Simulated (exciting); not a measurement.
Li5NCl2, space group R-3m, Cl K edge of atom 1, with 3 Li at 2.49 Å, 3 Li at 2.55 Å and 1 Li at 3.06 Å (7-fold, site symmetry 3m); the tensor is averaged over the atoms equivalent by symmetry. Method: exciting, all-electron LAPW+lo, LDA, exchange and screened direct term (singlet BSE), 3×3×3 shifted k points, 37 conduction bands, |G+q| up to 3 bohr⁻¹, full RPA screening with nempty = 68, Lorentzian half width 0.45 eV.

```xyz
8
Lattice="1.8077 1.0437 9.4840 -1.8077 1.0437 9.4840 0.0000 -2.0873 9.4840" Properties=species:S:1:pos:R:3 pbc="T T T"
Cl    0.0000    0.0000   22.2431
Cl    0.0000    0.0000    6.2090
N     0.0000    0.0000    0.0000
Li    0.0000    0.0000    9.2645
Li    0.0000    0.0000   19.1877
Li    0.0000    0.0000    1.9084
Li    0.0000    0.0000   26.5437
Li    0.0000    0.0000   14.2261
```

Energy from the Kohn–Sham onset, core level to the lowest empty state found on the meshes used; scaled to the maximum of the polarisation mean:

| E (eV) | curve 1 | curve 2 |
| --- | --- | --- |
| -4.5 | 0.03 | 0.03 |
| -4.0 | 0.03 | 0.03 |
| -3.5 | 0.04 | 0.04 |
| -3.0 | 0.05 | 0.05 |
| -2.5 | 0.08 | 0.07 |
| -2.0 | 0.13 | 0.12 |
| -1.5 | 0.21 | 0.20 |
| -1.0 | 0.41 | 0.43 |
| -0.5 | 0.98 | 0.79 |
| 0.0 | 1.15 | 0.83 |
| 0.5 | 1.03 | 0.91 |
| 1.0 | 0.78 | 1.09 |
| 1.5 | 0.67 | 0.93 |
| 2.0 | 0.77 | 0.85 |
| 2.5 | 0.78 | 0.66 |
| 3.0 | 0.57 | 0.55 |
| 3.5 | 0.38 | 0.44 |
| 4.0 | 0.29 | 0.39 |
| 4.5 | 0.25 | 0.31 |
| 5.0 | 0.24 | 0.29 |
| 5.5 | 0.22 | 0.30 |
| 6.0 | 0.16 | 0.26 |
| 6.5 | 0.17 | 0.21 |
| 7.0 | 0.21 | 0.16 |
| 7.5 | 0.19 | 0.14 |
| 8.0 | 0.15 | 0.13 |
| 8.5 | 0.14 | 0.13 |
| 9.0 | 0.13 | 0.14 |
| 9.5 | 0.14 | 0.15 |
| 10.0 | 0.14 | 0.16 |
| 10.5 | 0.15 | 0.14 |
| 11.0 | 0.16 | 0.15 |
| 11.5 | 0.16 | 0.14 |
| 12.0 | 0.17 | 0.16 |
| 12.5 | 0.19 | 0.19 |
| 13.0 | 0.20 | 0.19 |
| 13.5 | 0.21 | 0.20 |
| 14.0 | 0.19 | 0.21 |
| 14.5 | 0.20 | 0.21 |
| 15.0 | 0.21 | 0.22 |
| 15.5 | 0.19 | 0.19 |
| 16.0 | 0.17 | 0.16 |

Question: The curves are the diagonal elements of Im ε for ε ∥ c and ⊥ c. Which is which?

Curve 1: ε ∥ c, maxima -0.2 eV (1.21), 2.3 eV (0.79) and 7.1 eV (0.22); 2 lower ones aren't listed. Curve 2: ε ⊥ c, maxima -0.3 eV (0.86), 1.0 eV (1.09) and 5.4 eV (0.30); 1 lower ones aren't listed. A K edge probes the empty p states along ε, which follow the bonds' lengths and directions.

Wall times in the study that this comes from, which may hold more runs than are used here (exciting, LDA, LAPW, Li5NCl2, 8 atoms, k-mesh 3×3×3), all on 4 MPI ranks of Intel Xeon at 2.70GHz, shared host:

| run | empty bands | runs | wall time |
| --- | --- | --- | --- |
| SCF | – | 2 | 84 to 93 s each |
| core-level BSE | 37 | 1 | 34 min |

Each time is that of one step. Some steps read the files of earlier runs, which need not all be listed here.

[Banner, clock and machine lines of the logs are left out without a mark of their own.]

[Logs are printed without paths, hosts, clocks, repeated set-up lines and the standing remarks that a program may print on its own settings, such as how far it seeks lower states.]

[Hosts, paths, dates, database ids (printed as entryN), source tags and the programs' standing remarks are cut or masked in the printed files.]
